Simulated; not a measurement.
# The substitutional impurity Li_B in BP (F-43m) at charge −2, part 2 of 2

How does the lattice of BP (F-43m) respond to Li_B at charge −2, and which states lie at the filling edge? The model is a cell of 54 host atoms with 1 B taken out and 1 Li put in.

Plane-wave PAW DFT, r2SCAN; relaxation and single points of a defect supercell at fixed charge in a uniform background.

So far: The structure; Relaxation, r2SCAN.

## (3) Levels and charges at this geometry

Level of this step: plane-wave PAW DFT, r2SCAN; single point of a charged defect supercell on the structure relaxed with r2SCAN; PAW set soft_1.

This run also reports how far each state near the gap is spread.

File qm2.point/input.yaml:

```yaml
crystal:
  checkpoint: "../qm2.relax.run"
  host: checkpoint
total_charge: -2
basis:
  ecutwfc: 500
  xc_grid: 2
hamiltonian:
  xc: r2scan
  pseudopotentials: { kind: paw, paw: { folder: soft_1 } }
kpoints:
  mp_grid: { grid: [2, 2, 2], shift: [0.5, 0.5, 0.5] }
scf:
  occupations: { method: fixed }
  max_iter: 60
output:
  forces: true
  eigenvalues: true
  charged_corrections:
    epsilon: 9.31
    static_epsilon: 9.42
    defect_position: [0.666667, 0.333333, 0.666667]
  eigenstates: { localisation: true }
  populations: true
checkpoint:
  read: "../qm2.relax.run"
  write: "../qm2.point.run"
  compress: false
  write_wavefunctions: false
  write_every: 100000
```

Command:

```sh
$ dft run input.yaml --threads 4 --pin off --max-ram 7536MiB --backend cpu --events-out ev --progress --plain --runs-dir out
```

Numbers of over 12 decimals in the logs are rounded to 6 here.

The log of the run:

```text
[...]
crystal.checkpoint: the structure is that of <dir>, a `relax` run, at its step 5: its result, under r2scan at a charge of -2 e; 54 atoms read, 0 with a starting moment; crystal.structure_sha256 for this input is
[...]
Crystal: 54 atoms, lattice volume = 630.129 Å³
Basis set: ecut = 500 eV, 16049 PW (Γ), exchange–correlation on 144×144×144 points (8 copies of the dense FFT grid, shifted against one another)
Bands: 163, of which v1, the nominal top of the filled ones, is band 109 counted from 1 (108 counted from 0)
Symmetry: 1 space group operations
[...]
k-points: 4 of 8 (time reversal used)
[...]
SCF iter   1: F=—  HF=-24776.197234 eV  |F-HF|=—  |Δ(HF+E_count)|=         —  Δρ=4.78e-7  dr2=1.55e-9  dr2_τ=1.87e-11  ethr=2.25e-12  ⟨swp⟩=3.0  Hψ=1537  notcnv=0
[...]
SCF iter   2: F=-24776.197234 eV  HF=-24776.197234 eV  |F-HF|=2.69e-10  |Δ(HF+E_count)|=  4.44e-10  Δρ=3.11e-7  dr2=6.61e-10  dr2_τ=7.77e-12  ethr=1.00e-12  ⟨swp⟩=2.0  Hψ=1104  notcnv=0
SCF 1 converged in 2 iterations: F = -24776.197234 eV  dr2 = 6.61e-10
[...]
SCF converged after 2 iterations
Free energy (F): -24776.197234 eV
[...]
Internal energy: -24776.197234 eV  (E = F + TS)
E sigma→0 (E₀):  -24776.197234 eV
Fermi energy:    9.678665 eV
[...]
--- Forces (eV/Å), atoms counted from 1 ---
  atom   1  B      0.00140408    -0.00251653    -0.00105551
  atom   2  P     -0.00069153    -0.00738815     0.00466947
  [... 6 atoms left out ...]
  atom   9  B      0.00829474    -0.00342446    -0.00810015
  [... 1 atom left out ...]
  atom  11  B      0.00732770    -0.00760256    -0.00593933
  [... 10 atoms left out ...]
  atom  22  P     -0.00291143    -0.00574390    -0.00806189
  [... 1 atom left out ...]
  atom  24  P      0.00176538     0.00371088    -0.00903706
  [... 3 atoms left out ...]
  atom  28  P      0.00281632    -0.00768459     0.00787490
  [... 11 atoms left out ...]
  atom  40  P     -0.01147442     0.00398724     0.00198334
  [... 4 atoms left out ...]
  atom  45  B      0.00579382     0.00329363     0.00747868
  [... 1 atom left out ...]
  atom  47  Li     0.00433951     0.00988671     0.00582648
  [... 3 atoms left out ...]
  atom  51  B     -0.00366983     0.00387454    -0.00578224
  [... 1 atom left out ...]
  atom  53  B     -0.00250839     0.00598979    -0.00895961
  [... 1 atom left out ...]
  max |Σ_I F_I| component: 6.20e-3 eV/Å
--- Charged-cell corrections in eV (Makov–Payne, q = -2.000 e, ε = 9.310 of the electrons, 9.420 with the ions) ---
[...]
E_corr1          = +1.042146  (monopole, q²α_M/2εL)
  F Makov-Payne    = n/a  (the rows are of the electrons' constant alone; dft place-levels tells what screens the charge)
[...]
--- Band table (eV) ---
[...]
[... further k-points left out ...]
--- Löwdin populations: 54 sites ---
  site symbol       q [e]
     0      B      3.6517
     1      P      4.2976
  [... 6 atoms left out ...]
     8      B      3.6611
  [... 1 atom left out ...]
    10      B      3.6618
  [... 10 atoms left out ...]
    21      P      4.8251
  [... 1 atom left out ...]
    23      P      4.8283
  [... 3 atoms left out ...]
    27      P      4.8283
  [... 11 atoms left out ...]
    39      P      4.8284
  [... 4 atoms left out ...]
    44      B      3.6611
  [... 1 atom left out ...]
    46     Li      2.3520
  [... 3 atoms left out ...]
    50      B      3.6611
  [... 1 atom left out ...]
    52      B      3.6617
  [... 1 atom left out ...]
  spilling = 0.008760 (of n_electrons = 218.000000)
```

It took 27 s on 4 threads of Arm Neoverse V1, shared host; peak memory 2.6 GiB; 1.7 min of CPU time.

States next to the filling edge at the first k-point, on the run's own zero (eigenstates.tsv). The participation number counts the atoms that a state is spread over, of 54; bands count from 0.

```tsv
spin	band	energy (eV)	occupation	participation	largest share on	share
both	103	7.828	2.00	44.4	P22	0.04
both	104	8.450	2.00	43.0	P24	0.04
both	105	8.451	2.00	43.0	P28	0.05
both	106	9.150	2.00	9.4	P22	0.27
both	107	9.678	2.00	13.1	P28	0.20
both	108	9.679	2.00	13.1	P24	0.18
both	109	10.956	0.00	51.3	P18	0.03
both	110	10.956	0.00	51.3	P8	0.03
both	111	10.998	0.00	49.6	P14	0.03
both	112	11.230	0.00	46.1	P30	0.03
both	113	11.230	0.00	46.1	P46	0.03
```

Under r2SCAN at the first k-point of a 2×2×2 shifted mesh, the highest filled state is spread over 13 of 54 atoms, and the lowest empty one, 1.28 eV above it, is spread over 51 of 54 atoms.

Valence electrons by atom (Löwdin), nearest atoms first, with the excess over far atoms of the same element, which can also hold differences between inequivalent host sites (the log counts sites from 0):

```tsv
atom	distance from the centre (Å)	electrons	excess
Li47	0.01	2.352	-
P28	2.07	4.828	0.514
P22	2.07	4.825	0.510
P40	2.07	4.828	0.514
P24	2.09	4.828	0.514
B51	3.22	3.661	0.008
B9	3.22	3.661	0.008
B45	3.22	3.661	0.008
```

From the caveats of place-levels on the r2SCAN run of this state at a 2×2×2 shifted mesh, each cut to its opening words:

- charge −2: how wide its charge is, is not read beside other atoms or cores, and a band state would take no correction
- charge −2: its alignment with the host at atomic sites is doubtful: the mean over the far sites moves by +0.2555 eV from their farther parts to their nearer, more than [...]

## (4) Results

```
charge                                                                 : −2
total moment                                                           : none, the run has no spin polarisation
energy gained in the first finished relaxation of this state as set up : 2.07 eV, from the randomly displaced start
largest displacement from the ideal sites                              : 0.11 Å
neighbours of Li47                                                     : P 2.08, P 2.08, P 2.08, P 2.08, B 3.22, B 3.22, B 3.22, B 3.23, B 3.23, B 3.23, B 3.23, B 3.23, B 3.23, B 3.23 Å
correction by place-levels, image charge and alignment (r2SCAN)        : 1.08 eV
move of Li47 off its site                                              : 0.01 Å
highest filled state at the first k-point                              : spread over 13 of 54 atoms
lowest empty state at the first k-point                                : 1.28 eV above it, spread over 51 of 54 atoms
```

At charge −2 the cell relaxes by 2.07 eV from its start (a figure that depends in part on that start) in its first finished relaxation; after the last one (r2SCAN) atoms stand up to 0.11 Å from the ideal sites; at the first k-point the highest filled state is spread over 13 of 54 atoms and the lowest empty one lies 1.28 eV above it. place-levels (r2SCAN) holds charge −2 at 0 μB, and puts (−1/−2) at 1.06 eV above the valence top, with a gap of 1.41 eV. The energy fell by 2.072 eV from the randomly displaced start; against the sites as typed, P24 ends farthest off, by 0.11 Å, once the mean shift is taken out. Keep in mind: r2SCAN makes the gap too small and tends to spread out bound carriers.

[Logs are printed without paths, hosts, clocks, repeated set-up lines and the standing remarks that a program may print on its own settings, such as how far it seeks lower states.]

[Hosts, paths, dates, database ids (printed as entryN), source tags and the programs' standing remarks are cut or masked in the printed files.]

[A defect's name tells the site on which it was built; relaxed atoms can leave that site.]

[For some hosts the program warned that the k-mesh of the response run may be too coarse for force constants and the static dielectric constant; such warnings are not shown here.]
